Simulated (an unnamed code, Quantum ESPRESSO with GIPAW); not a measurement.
## How far relaxation moves the shieldings of KPF6

Shieldings are sensitive to bond lengths. How much do they change when the atoms of KPF6 are relaxed?

Method: DFT, PBEsol, plane-wave PAW (pslibrary 1.0.0 recipes), relaxation, in Quantum ESPRESSO with GIPAW 8.0dev (patched build).

## Step 1: Starting point

It takes space group R-3 (No. 148, trigonal). Conventional cell: a = 7.119 Å, b = 7.119 Å, c = 6.983 Å, α = 90.00°, β = 90.00°, γ = 120.00°. Nearest to K lie 12 F at 2.82 to 2.87 Å. P has 6 F at 1.62 Å nearest. Nearest to F lie 1 P at 1.62 Å and 2 K at 2.82 to 2.87 Å. Farther neighbours and most contacts between anions are not listed.

As a file:

```cif
data_structure
_symmetry_space_group_name_H-M 'R-3:H'
_symmetry_Int_Tables_number 148
_cell_length_a 7.1185
_cell_length_b 7.1185
_cell_length_c 6.9828
_cell_angle_alpha 90.000
_cell_angle_beta 90.000
_cell_angle_gamma 120.000
_cell_volume 306.44
loop_
_atom_site_label
_atom_site_type_symbol
_atom_site_symmetry_multiplicity
_atom_site_Wyckoff_symbol
_atom_site_fract_x
_atom_site_fract_y
_atom_site_fract_z
_atom_site_occupancy
K1 K 3 b 0.00000 0.00000 0.50000 1
P1 P 3 a 0.00000 0.00000 0.00000 1
F1 F 18 f 0.45466 0.20464 0.46815 1
```

## Step 2: Relaxation

The atoms that the input leaves free are moved downhill until their forces fall under the threshold; the cell stays fixed.

The input, relax.in:

```
&control
  calculation = 'relax'
  prefix = 'x'
  outdir = './tmp/'
  pseudo_dir = './'
  nstep = 50
  forc_conv_thr = 6.0d-04
  etot_conv_thr = 1.0d-05
/
&system
  ibrav = 0
  nat = 8
  ntyp = 3
  ecutwfc = 50
  ecutrho = 330
  nbnd = 28
/
&electrons
  conv_thr = 1.0d-08
  mixing_beta = 0.7
  electron_maxstep = 100
/
&ions
/
ATOMIC_SPECIES
  K 39.098 K.pbesol-spn-kjpaw_psl.1.0.0-gipaw.UPF
  P 30.974 P.pbesol-n-kjpaw_psl.1.0.0-gipaw.UPF
  F 18.998 F.pbesol-n-kjpaw_psl.1.0.0-gipaw.UPF
CELL_PARAMETERS angstrom
  3.55926063 2.05494008 2.32759476
  -3.55926063 2.05494008 2.32759476
  0.00000000 -4.10988016 2.32759476
ATOMIC_POSITIONS crystal
  K 0.50000000 0.50000000 0.50000000
  P 0.00000000 0.00000000 0.00000000
  F 0.92280948 0.21812741 0.26350852
  F 0.73649148 0.07719052 0.78187259
  F 0.78187259 0.73649148 0.07719052
  F 0.07719052 0.78187259 0.73649148
  F 0.21812741 0.26350852 0.92280948
  F 0.26350852 0.92280948 0.21812741
K_POINTS automatic
  3 3 3 0 0 0
```

Launch:

```console
> mpirun -np 4 pw.x -nk 4 -in relax.in > relax.out
```

The program printed:

```text
using ibrav=0 with symmetry is DISCOURAGED, use correct ibrav instead

     bravais-lattice index     =            0
     lattice parameter (alat)  =       8.9256  a.u.
     unit-cell volume          =     689.3094 (a.u.)^3
     number of atoms/cell      =            8
     number of atomic types    =            3
     number of electrons       =        56.00
     number of Kohn-Sham states=           28
     kinetic-energy cutoff     =      50.0000  Ry
     charge density cutoff     =     330.0000  Ry
     scf convergence threshold =      1.0E-08
     mixing beta               =       0.7000
     number of iterations used =            8  plain     mixing
     energy convergence thresh.=      1.0E-05
     force convergence thresh. =      6.0E-04
     Exchange-correlation= SLA-PW-PSX-PSC
                           (   1   4  10   8   0   0   0)
     nstep                     =           50

     celldm(1)=   8.925593  celldm(2)=   0.000000  celldm(3)=   0.000000
     celldm(4)=   0.000000  celldm(5)=   0.000000  celldm(6)=   0.000000

     crystal axes: (cart. coord. in units of alat)
               a(1) = (   0.753566   0.435072   0.492798 )
               a(2) = (  -0.753566   0.435072   0.492798 )
               a(3) = (   0.000000  -0.870144   0.492798 )

     reciprocal axes: (cart. coord. in units 2 pi/alat)
               b(1) = (  0.663511  0.383079  0.676409 )
               b(2) = ( -0.663511  0.383079  0.676409 )
               b(3) = (  0.000000 -0.766157  0.676409 )

     PseudoPot. # 1 for K  read from file:
     ./K.pbesol-spn-kjpaw_psl.1.0.0-gipaw.UPF

     PseudoPot. # 2 for P  read from file:
     ./P.pbesol-n-kjpaw_psl.1.0.0-gipaw.UPF

     PseudoPot. # 3 for F  read from file:
     ./F.pbesol-n-kjpaw_psl.1.0.0-gipaw.UPF

     atomic species   valence    mass     pseudopotential
     K                 9.00    39.09800     K ( 1.00)
     P                 5.00    30.97400     P ( 1.00)
     F                 7.00    18.99800     F ( 1.00)

      6 Sym. Ops., with inversion, found

   Cartesian axes

     site n.     atom                  positions (alat units)
         1        K      tau(   1) = (   0.0000000   0.0000000   0.7391974  )
         2        P      tau(   2) = (   0.0000000   0.0000000   0.0000000  )
         3        F      tau(   3) = (   0.5310248   0.2670992   0.6921082  )
         4        F      tau(   4) = (   0.4968271  -0.3263313   0.7862865  )
         5        F      tau(   5) = (   0.0341977   0.5934306   0.7862865  )
         6        F      tau(   6) = (  -0.5310248  -0.2670992   0.7862865  )
         7        F      tau(   7) = (  -0.0341977  -0.5934306   0.6921082  )
         8        F      tau(   8) = (  -0.4968271   0.3263313   0.6921082  )

     number of k points=     6
                       cart. coord. in units 2pi/alat
        k(    1) = (   0.0000000   0.0000000   0.0000000), wk =   0.0740741
        k(    2) = (   0.0000000  -0.2553857   0.2254698), wk =   0.4444444
        k(    3) = (  -0.2211705  -0.1276928   0.4509396), wk =   0.4444444
        k(    4) = (  -0.2211705   0.3830785  -0.0000000), wk =   0.4444444
        k(    5) = (  -0.0000000  -0.0000000   0.6764093), wk =   0.1481481
        k(    6) = (   0.0000000   0.5107714   0.2254698), wk =   0.4444444

     Dense  grid:    69763 G-vectors     FFT dimensions: (  54,  54,  54)

     Smooth grid:    32983 G-vectors     FFT dimensions: (  45,  45,  45)

     Check: negative core charge=   -0.000003

     Initial potential from superposition of free atoms

     starting charge      55.9813, renormalised to      56.0000
     Starting wfcs are   36 randomized atomic wfcs

     Self-consistent Calculation

     iteration #  1     ecut=    50.00 Ry     beta= 0.70
     Davidson diagonalization with overlap
     ethr =  1.00E-02,  avg # of iterations =  2.0

     total energy              =    -518.66460027 Ry
     estimated scf accuracy    <       0.77366984 Ry

     iteration #  2     ecut=    50.00 Ry     beta= 0.70
     Davidson diagonalization with overlap
     ethr =  1.38E-03,  avg # of iterations =  4.2

     total energy              =    -518.92938214 Ry
     estimated scf accuracy    <       0.56903764 Ry

     iteration #  3     ecut=    50.00 Ry     beta= 0.70
     Davidson diagonalization with overlap
     ethr =  1.02E-03,  avg # of iterations =  2.3

     total energy              =    -519.01910574 Ry
     estimated scf accuracy    <       0.01045230 Ry

     iteration #  4     ecut=    50.00 Ry     beta= 0.70
     Davidson diagonalization with overlap
     ethr =  1.87E-05,  avg # of iterations =  5.0

     total energy              =    -519.02939970 Ry
     estimated scf accuracy    <       0.01363186 Ry

     iteration #  5     ecut=    50.00 Ry     beta= 0.70
     Davidson diagonalization with overlap
     ethr =  1.87E-05,  avg # of iterations =  2.0

     total energy              =    -519.02802508 Ry
     estimated scf accuracy    <       0.00432690 Ry

     iteration #  6     ecut=    50.00 Ry     beta= 0.70
     Davidson diagonalization with overlap
     ethr =  7.73E-06,  avg # of iterations =  4.0

     total energy              =    -519.02880014 Ry
     estimated scf accuracy    <       0.00006894 Ry

     iteration #  7     ecut=    50.00 Ry     beta= 0.70
[...]
The total energy is the sum of the following terms:
     one-electron contribution =    -181.12924355 Ry
     hartree contribution      =     122.96911675 Ry
     xc contribution           =     -72.71031999 Ry
     ewald contribution        =    -229.17674754 Ry
     one-center paw contrib.   =    -158.98238929 Ry

     convergence has been achieved in   7 iterations

     Forces acting on atoms (cartesian axes, Ry/au):

     atom    1 type  1   force =    -0.00000000    0.00000000    0.00000000
     atom    2 type  2   force =    -0.00000000    0.00000000   -0.00000000
[...]
Total force =     0.008701     Total SCF correction =     0.000131
     Energy error            =      7.5E-04 Ry
     Gradient error          =      2.6E-03 Ry/Bohr

     number of scf cycles    =   2
     number of bfgs steps    =   1

     energy             old  =    -519.0288355956 Ry
     energy             new  =    -519.0295836263 Ry

     CASE: energy            _new < energy            _old

     new trust radius        =       0.0047554801 bohr
     new conv_thr            =       0.0000000004 Ry

ATOMIC_POSITIONS (crystal)
K                0.5000000000        0.5000000000        0.5000000000
P               -0.0000000000        0.0000000000       -0.0000000000
[...]
XML data file
     NEW-OLD atomic charge density approx. for the potential

     Check: negative core charge=   -0.000003

     Self-consistent Calculation

[...]
Threshold (ethr) on eigenvalues was too large:
     Diagonalizing with lowered threshold

[...]
total energy              =    -519.02963598 Ry
[...]
End of self-consistent calculation
     [one-electron energies left out]

!    total energy              =    -519.02963598 Ry
     total all-electron energy =     -3081.573721 Ry
[...]
The total energy is the sum of the following terms:
     one-electron contribution =    -180.51478773 Ry
     hartree contribution      =     122.66549406 Ry
     xc contribution           =     -72.69596519 Ry
     ewald contribution        =    -229.50267486 Ry
     one-center paw contrib.   =    -158.98170227 Ry

     convergence has been achieved in   7 iterations

     Forces acting on atoms (cartesian axes, Ry/au):

[...]
Total force =     0.001058     Total SCF correction =     0.000064
     Energy error            =      5.2E-05 Ry
     Gradient error          =      3.2E-04 Ry/Bohr

     number of scf cycles    =   3
     number of bfgs steps    =   2

     energy             old  =    -519.0295836263 Ry
     energy             new  =    -519.0296359833 Ry

     CASE: energy            _new < energy            _old

     new trust radius        =       0.0004838999 bohr
     new conv_thr            =            1.0E-10 Ry

ATOMIC_POSITIONS (crystal)
[...]
XML data file
     NEW-OLD atomic charge density approx. for the potential

     Check: negative core charge=   -0.000003

     Self-consistent Calculation

     iteration #  1     ecut=    50.00 Ry     beta= 0.70
[...]
Threshold (ethr) on eigenvalues was too large:
     Diagonalizing with lowered threshold

     Davidson diagonalization with overlap
     ethr =  1.26E-10,  avg # of iterations =  5.0

     total energy              =    -519.02963703 Ry
     estimated scf accuracy    <       0.00000010 Ry

     iteration #  2     ecut=    50.00 Ry     beta= 0.70
     Davidson diagonalization with overlap
     ethr =  1.85E-10,  avg # of iterations =  2.0

     total energy              =    -519.02963704 Ry
     estimated scf accuracy    <          7.8E-09 Ry

     iteration #  3     ecut=    50.00 Ry     beta= 0.70
     Davidson diagonalization with overlap
     ethr =  1.39E-11,  avg # of iterations =  2.0

     total energy              =    -519.02963705 Ry
     estimated scf accuracy    <          5.8E-10 Ry

     iteration #  4     ecut=    50.00 Ry     beta= 0.70
     Davidson diagonalization with overlap
     ethr =  1.04E-12,  avg # of iterations =  2.0

     total energy              =    -519.02963705 Ry
     estimated scf accuracy    <          1.4E-10 Ry

     iteration #  5     ecut=    50.00 Ry     beta= 0.70
     Davidson diagonalization with overlap
     ethr =  2.44E-13,  avg # of iterations =  2.8

     End of self-consistent calculation
     [one-electron energies left out]

!    total energy              =    -519.02963705 Ry
     total all-electron energy =     -3081.573722 Ry
     estimated scf accuracy    <          2.1E-12 Ry

     The total energy is the sum of the following terms:
     one-electron contribution =    -180.49412565 Ry
     hartree contribution      =     122.65530000 Ry
     xc contribution           =     -72.69547398 Ry
     ewald contribution        =    -229.51366062 Ry
     one-center paw contrib.   =    -158.98167679 Ry

     convergence has been achieved in   5 iterations

     Forces acting on atoms (cartesian axes, Ry/au):

[...]
atom    4 type  3   force =     0.00006038   -0.00030733   -0.00016685
     atom    5 type  3   force =     0.00023596    0.00020595   -0.00016685
     atom    6 type  3   force =    -0.00029634    0.00010138   -0.00016685
     atom    7 type  3   force =    -0.00023596   -0.00020595    0.00016685
     atom    8 type  3   force =    -0.00006038    0.00030733    0.00016685

     Total force =     0.000869     Total SCF correction =     0.000002
     Energy error            =      1.1E-06 Ry
     Gradient error          =      3.1E-04 Ry/Bohr

     bfgs converged in   4 scf cycles and   3 bfgs steps
     (criteria: energy <  1.0E-05 Ry, force <  6.0E-04 Ry/Bohr)

     End of BFGS Geometry Optimization

     Final energy             =    -519.0296370460 Ry

     File ./tmp/x.bfgs deleted, as requested
Begin final coordinates

ATOMIC_POSITIONS (crystal)
[...]
F                0.7347623183        0.0775301865        0.7805305553
F                0.7805305553        0.7347623183        0.0775301865
F                0.0775301865        0.7805305553        0.7347623183
F                0.2194694447        0.2652376817        0.9224698135
F                0.2652376817        0.9224698135        0.2194694447
End final coordinates

     XML data file, charge density, pseudopotentials, collected wavefunctions

   JOB DONE.
```

Run time: 40 s. Hardware: 4 MPI ranks of Arm Neoverse V1, shared host; peak memory 0.67 GiB; 2.7 min of CPU time.

The steps of the relaxation:

| step | energy less that of the first step (eV) | largest force (eV/Å) |
| --- | --- | --- |
| 1 | 0.0000 | 0.3633 |
| 2 | -0.0102 | 0.0913 |
| 3 | -0.0109 | 0.0111 |
| 4 | -0.0109 | 0.0091 |

The atoms that moved most (Å):

| atom | dx | dy | dz | length |
| --- | --- | --- | --- | --- |
| F7 | -0.001 | 0.008 | 0.006 | 0.010 |
| F5 | 0.001 | -0.008 | -0.006 | 0.010 |
| F3 | -0.006 | -0.005 | 0.006 | 0.010 |
| F6 | 0.006 | 0.005 | -0.006 | 0.010 |
| F8 | 0.007 | -0.003 | 0.006 | 0.010 |
| F4 | -0.007 | 0.003 | -0.006 | 0.010 |

The relaxed structure:

```xyz
8
Lattice="3.5593 2.0549 2.3276 -3.5593 2.0549 2.3276 0.0000 -4.1099 2.3276" Properties=species:S:1:pos:R:3 pbc="T T T"
K     0.0000    0.0000    3.4914
P     0.0000    0.0000    0.0000
F     2.5022    1.2565    3.2753
F     2.3393   -1.5387    3.7074
F     0.1629    2.7952    3.7074
F    -2.5022   -1.2565    3.7074
F    -0.1629   -2.7952    3.2753
F    -2.3393    1.5387    3.2753
```

The relaxation ends 1.4 meV an atom lower, with a largest force of 0.0091 eV/Å.

## Step 3: Shieldings on the relaxed structure

The current that a uniform magnetic field induces gives the shielding at each nucleus.

pw.x and gipaw.x (a patched development version of Quantum ESPRESSO), PBEsol, 55 Ry, mesh 3×3×3.

The input, nmr.in:

```
&inputgipaw
  job = 'nmr'
  prefix = 'x'
  tmp_dir = './tmp/'
  restart_mode = 'from_scratch'
  verbosity = 'low'
  q_gipaw = 0.01
  spline_ps = .true.
  conv_threshold = 1.0d-11
  use_nmr_macroscopic_shape = .false.
  pawproj(1) = .true.
  pawproj(2) = .true.
  pawproj(3) = .true.
/
```

Launch:

```console
> mpirun -np 4 gipaw.x -in nmr.in > nmr.out
```

The program printed:

```text
[banner, memory and clock lines left out]
[a note of our patched build left out]

     Parallelizing q-star over 1 images

     IMPORTANT: XC functional enforced from input :
     Exchange-correlation= PBESOL
                           (   1   4  10   8   0   0   0)
     Any further DFT definition will be discarded
     Please, verify this is what you really want

     Check: negative core charge=   -0.000003
[...]
projs nearly linearly dependent: l=0  n1,n2= 1, 2  s=  0.99583929
[...]
WARNING: some symmetry operations do not permute x, y and z, so the susceptibility and the shape term are
     wrong: all shieldings move alike (in wurtzite BN nosym gave 13 and 6 ppm more at 3 and 6 points an axis).
     Run pw.x with nosym, and raise the mesh until the susceptibility stays

     alpha_pv=     50.6222 eV

     spline_ps is .false., expect some extrapolation errors

     q-space interpolation up to    66.00 Rydberg

     GIPAW job: nmr
     NMR macroscopic correction: no
[...]
Total NMR chemical shifts in ppm: ---------------------------------------
     (adopting the Simpson convention for anisotropy and asymmetry)-----------

     Atom  1  K   pos: (  0.000000  0.000000  0.739197)  Total sigma:        1233.05
[...]
K       1    anisotropy:     10.56    eta:    0.0000
[...]
Atom  2  P   pos: (  0.000000  0.000000 -0.000000)  Total sigma:         381.96
[...]
P       2    anisotropy:      0.17    eta:    0.0000
[...]
Atom  3  F   pos: (  0.529758  0.266031  0.693454)  Total sigma:         193.58
[...]
F       3    anisotropy:    203.06    eta:    0.0295
[...]
Atom  4  F   pos: (  0.495268 -0.325768  0.784940)  Total sigma:         193.58
[...]
Atom  5  F   pos: (  0.034489  0.591799  0.784940)  Total sigma:         193.58
[...]
Atom  6  F   pos: ( -0.529758 -0.266031  0.784940)  Total sigma:         193.58
[...]
Atom  7  F   pos: ( -0.034489 -0.591799  0.693454)  Total sigma:         193.58
[...]
Atom  8  F   pos: ( -0.495268  0.325768  0.693454)  Total sigma:         193.58
[...]
```

Run time: 97 s. Hardware: 4 MPI ranks; peak memory 0.41 GiB.

Before and after:

| site | atom no. | mean bond before (Å) | after (Å) | σ_iso before (ppm) | after (ppm) |
| --- | --- | --- | --- | --- | --- |
| K | 1 | 2.843 | 2.838 | 1234.4 | 1233.0 |
| P | 2 | 1.619 | 1.629 | 387.4 | 382.0 |
| F | 3 | 2.435 | 2.435 | 200.2 | 193.6 |

## Step 4: Results

```yaml
sigma_iso_of_k: 1233.0 ppm
sigma_iso_of_p: 382.0 ppm
sigma_iso_of_f: 193.6 ppm
```

The largest change of shielding is -6.6 ppm, on F. The largest move of an atom is 0.010 Å in the cell's frame. Groups such as PF6 often reorient fast at room temperature, which averages anisotropies and couplings that this rigid-lattice calculation keeps whole. This build of gipaw.x prints that it is not audited and that its numbers are no references by themselves. The session's other runs are not shown; 0 of its 8 runs failed.

[Banner, clock, file and message-heading lines were taken out of the pw.x and gipaw.x logs.]

[Logs are printed without paths, hosts, clocks, repeated set-up lines and the standing remarks that a program may print on its own settings, such as how far it seeks lower states.]

[Hosts, paths, dates, database ids (printed as entryN), source tags and the programs' standing remarks are cut or masked in the printed files.]
